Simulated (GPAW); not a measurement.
Planning a run of GPAW 26.7.0 on AlH3 (R-3c). The input:

```python
import json
import numpy as np
from gpaw.mpi import world
from gpaw.response.g0w0 import G0W0

gw = G0W0('full.gpw',
    filename='gw',
    kpts=[0, 4],
    bands=(4, 8),
    ecut=65,
    nbands=80,
    integrate_gamma='WS',
    ppa=True)
gw.calculate()
res = {mode: {k: v for k, v in r.items() if k != 'sigma_eskwn'}
       for mode, r in gw.all_results.items()}

if world.rank == 0:
    with open('result.json', 'w') as f:
        json.dump(res, f, default=lambda x: x.tolist())
```

```sh
mpirun -n 4 gpaw python run.py
```

The stored states that it reads are on a 4×4×4 mesh. The structure is trigonal, space group R-3c (No. 167). Conventional cell: a = 4.449 Å, b = 4.449 Å, c = 11.804 Å, α = 90.00°, β = 90.00°, γ = 120.00°. Al has 6 H at 1.72 Å nearest. Nearest to H lie 2 Al at 1.72 Å. Farther neighbours are not listed.

How long will it take on 4 MPI ranks of Intel Xeon Platinum 8488C (Sapphire Rapids), shared host, and how much memory?

It took 40 s; on shared hardware allow 20 s to 81 s. Peak host memory was 1.1 GiB.

The screening grows as filled bands × empty bands × pairs of k points, times the square of the screening basis for the matrix.

[Paths, hosts, dates, memory and timing lines, banners, echoed tables and standing remarks are left out of the program output.]

[Logs are printed without paths, hosts, clocks, repeated set-up lines and the standing remarks that a program may print on its own settings, such as how far it seeks lower states.]

[Runs of the session that timed out or met a known fault of the program may be left out.]

[Hosts, paths, dates, database ids (printed as entryN), source tags and the programs' standing remarks are cut or masked in the printed files.]
